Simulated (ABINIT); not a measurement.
# CsI (Pm-3m): G0W0 in ABINIT against the screening cutoff in the self-energy, part 2 of 2

How does the gap of CsI (Pm-3m) converge in the screening cutoff in the self-energy?

ABINIT 10.8.3; PBE and many-body steps on it, plane waves. Known limits of the many-body steps: not at the basis limit; no spin-orbit coupling.

So far. Step 2 (Screening, 4×4×4 mesh, 445 bands, screening to 217.7 eV): Local fields lower ε∞ by 18 %. Step 5 (2.8 Ha): The gap on the mesh goes from 3.88 eV to 5.57 eV, a correction of +1.69 eV.

## Step 6: 4 Ha

Level of this step: G0W0 on PBE, plane waves, norm-conserving pseudopotentials (ABINIT).

run.abi reads:

```
acell 3*1.0 Angstrom
rprim 
  4.566700000000 0.000000000000 0.000000000000
  0.000000000000 4.566700000000 0.000000000000
  0.000000000000 0.000000000000 4.566700000000
ntypat 2
znucl 55 53
natom 2
typat 1 2
xred 
  0.000000000000 0.000000000000 0.000000000000
  0.500000000000 0.500000000000 0.500000000000
pp_dirpath "pseudos"
pseudos "Cs.upf, I.upf"
ecut 31
ngkpt 4 4 4
nshiftk 1
shiftk 0 0 0
kptopt 1
chksymbreak 0
istwfk *1
occopt 1
irdwfk 1
optdriver 4
nband 445
gwcalctyp 0
ecutsigx 31
symsigma 1
nkptgw 2
kptgw 
  0.5000000000 0.5000000000 0.0000000000
  0.0000000000 0.0000000000 0.0000000000
bdgw 
  6 10
  6 11
ecuteps 4
irdscr 1
ppmodel 1
indata_prefix "in"
outdata_prefix "out"
tmpdata_prefix "tmp"
```

Started as:

```console
OMP_NUM_THREADS=1 mpirun -n 4 abinit run.abi > log
```

The program printed:

```text
.Version 10.8.3 of ABINIT. v10.8.2 released Aug 2026.

 Symmetries : space group Pm -3 m (#221); Bravais cP (primitive cubic)
[... echo of the input left out ...]
== DATASET  1 ==================================================================
-   mpi_nproc: 4, omp_nthreads: 1 (-1 if OMP is not activated)

--- !DatasetInfo
iteration_state: {dtset: 1, }
dimensions: {natom: 2, nkpt: 10, mband: 445, nsppol: 1, nspinor: 1, nspden: 1, mpw: 5400, }
cutoff_energies: {ecut:  31.0, pawecutdg:  -1.0, }
[...]
Band     E0 <VxcDFT>   SigX SigC(E0)      Z dSigC/dE  Sig(E)    E-E0       E
[...]
10   5.570  -6.929  -3.251  -3.136   0.840  -0.191  -6.473   0.455   6.026
       11   5.570  -6.929  -3.251  -3.136   0.840  -0.191  -6.473   0.455   6.026

== END DATASET(S) ==============================================================
================================================================================

 -outvars: echo values of variables after computation  --------
           etotal      0.0000000000E+00
            nband         445
             nkpt          10
          spgroup         221
 [... the other variables as echoed above ...]

 Calculation completed.
```

Wall time 46 s (4 MPI ranks of Intel Xeon Platinum 8488C (Sapphire Rapids), shared host); peak memory 2.8 GiB.

Numbers from this step:

```
G0W0 gap on the points computed              : 5.662 eV
starting gap on the mesh                     : 3.883 eV
k of the valence top                         : 0.5, 0.5, 0
k of the conduction bottom                   : 0, 0, 0
least direct G0W0 gap on the computed points : 5.758 eV
```

Against the run before, the gap moves by +0.091 eV.

## Step 7: 6 Ha

run.abi: that of step 6 with these lines changed.

```diff
@@ -35,3 +35,3 @@
   6 11
-ecuteps 4
+ecuteps 6
 irdscr 1
```

The program printed:

```text
.Version 10.8.3 of ABINIT. v10.8.2 released Aug 2026.

 Symmetries : space group Pm -3 m (#221); Bravais cP (primitive cubic)
[... echo of the input left out ...]
== DATASET  1 ==================================================================
-   mpi_nproc: 4, omp_nthreads: 1 (-1 if OMP is not activated)

--- !DatasetInfo
iteration_state: {dtset: 1, }
dimensions: {natom: 2, nkpt: 10, mband: 445, nsppol: 1, nspinor: 1, nspden: 1, mpw: 5400, }
cutoff_energies: {ecut:  31.0, pawecutdg:  -1.0, }
[...]
Band     E0 <VxcDFT>   SigX SigC(E0)      Z dSigC/dE  Sig(E)    E-E0       E
[...]
10   5.570  -6.929  -3.251  -3.145   0.839  -0.191  -6.481   0.448   6.018
       11   5.570  -6.929  -3.251  -3.145   0.839  -0.191  -6.481   0.448   6.018

== END DATASET(S) ==============================================================
================================================================================

 -outvars: echo values of variables after computation  --------
           etotal      0.0000000000E+00
            nband         445
             nkpt          10
          spgroup         221
 [... the other variables as echoed above ...]

 Calculation completed.
```

Elapsed: 2.3 min, on 4 MPI ranks; peak memory 3.5 GiB.

This step gave:

* G0W0 gap on the points computed: 5.707 eV
* starting gap on the mesh: 3.883 eV
* k of the valence top: 0.5, 0.5, 0
* k of the conduction bottom: 0, 0, 0
* least direct G0W0 gap on the computed points: 5.805 eV

Against the run before, the gap moves by +0.045 eV.

## Step 8: 8 Ha

run.abi: that of step 7 with these lines changed.

```diff
@@ -35,3 +35,3 @@
   6 11
-ecuteps 6
+ecuteps 8
 irdscr 1
```

The program printed:

```text
.Version 10.8.3 of ABINIT. v10.8.2 released Aug 2026.

 Symmetries : space group Pm -3 m (#221); Bravais cP (primitive cubic)
[... echo of the input left out ...]
== DATASET  1 ==================================================================
-   mpi_nproc: 4, omp_nthreads: 1 (-1 if OMP is not activated)

--- !DatasetInfo
iteration_state: {dtset: 1, }
dimensions: {natom: 2, nkpt: 10, mband: 445, nsppol: 1, nspinor: 1, nspden: 1, mpw: 5400, }
cutoff_energies: {ecut:  31.0, pawecutdg:  -1.0, }
[...]
Band     E0 <VxcDFT>   SigX SigC(E0)      Z dSigC/dE  Sig(E)    E-E0       E
[...]
10   5.570  -6.929  -3.251  -3.147   0.839  -0.191  -6.483   0.446   6.016
       11   5.570  -6.929  -3.251  -3.147   0.839  -0.191  -6.483   0.446   6.016

== END DATASET(S) ==============================================================
================================================================================

 -outvars: echo values of variables after computation  --------
           etotal      0.0000000000E+00
            nband         445
             nkpt          10
          spgroup         221
 [... the other variables as echoed above ...]

 Calculation completed.
```

Wall time 5.7 min (4 MPI ranks); peak memory 5.3 GiB.

This step gave:

```yaml
g0w0_gap_on_the_points_computed: 5.711 eV
starting_gap_on_the_mesh: 3.883 eV
k_of_the_valence_top: 0.5, 0.5, 0
k_of_the_conduction_bottom: 0, 0, 0
least_direct_g0w0_gap_on_the_computed_points: 5.810 eV
```

Against the run before, the gap moves by +0.004 eV.

## Step 9: The runs together

Times are wall times on 4 MPI ranks of Intel Xeon Platinum 8488C (Sapphire Rapids), shared host, good to a factor of about two. A run's time includes the screening step that it read.

```tsv
run	mesh	bands	screening cutoff (eV)	DFT gap (eV)	gap on the mesh (eV)	direct (eV)	ε∞ used	time
0.8 Ha	4×4×4	445	21.8	3.883	5.305	5.415	3.12	5.5 min
1.6 Ha	4×4×4	445	43.5	3.883	5.445	5.544	3.12	5.6 min
2.8 Ha	4×4×4	445	76.2	3.883	5.571	5.667	3.12	5.8 min
4 Ha	4×4×4	445	108.8	3.883	5.662	5.758	3.12	6.2 min
6 Ha	4×4×4	445	163.3	3.883	5.707	5.805	3.12	7.7 min
8 Ha	4×4×4	445	217.7	3.883	5.711	5.810	3.12	11 min
```

## Step 10: Results

```json
{
 "0.8 Ha": "5.305 eV",
 "1.6 Ha": "5.445 eV",
 "2.8 Ha": "5.571 eV",
 "4 Ha": "5.662 eV",
 "6 Ha": "5.707 eV",
 "8 Ha": "5.711 eV",
 "known limits": "not at the basis limit; no spin-orbit coupling"
}
```

**Reading.** The setting moved: screening cutoff in the self-energy. From 0.8 Ha to 8 Ha the gap moves by +0.41 eV, for 2.0 times the time. It holds to 0.03 eV from 6 Ha on. Bands and screening cutoff are coupled, so a series along one setting does not show full convergence. Bands and cutoff are finite, so the gap is not at the basis limit. The miss can reach some tenths of an eV and take either sign; the mesh is an error of its own. In the G0W0 runs levels were corrected at 2 k points alone, so a gap called «on the mesh» is the least over those, and an edge elsewhere would be missed. The many-body steps are scalar-relativistic: spin-orbit coupling is not in them.

[Paths, hosts, dates, memory and timing lines, banners, echoed tables and standing remarks are left out of the program output.]

[Logs are printed without paths, hosts, clocks, repeated set-up lines and the standing remarks that a program may print on its own settings, such as how far it seeks lower states.]

[Runs of the session that timed out or met a known fault of the program may be left out.]

[Hosts, paths, dates, database ids (printed as entryN), source tags and the programs' standing remarks are cut or masked in the printed files.]

[G0W0 gaps are taken among the corrected bands and points alone; a level outside them can change the order at an edge.]

[Where the unnamed code stands beside ABINIT at settings called matched, ABINIT's density can come from a denser mesh and the files from another edition; pairs whose starting gaps differed by over 0.03 eV were left out, so agreement reads better than it is.]
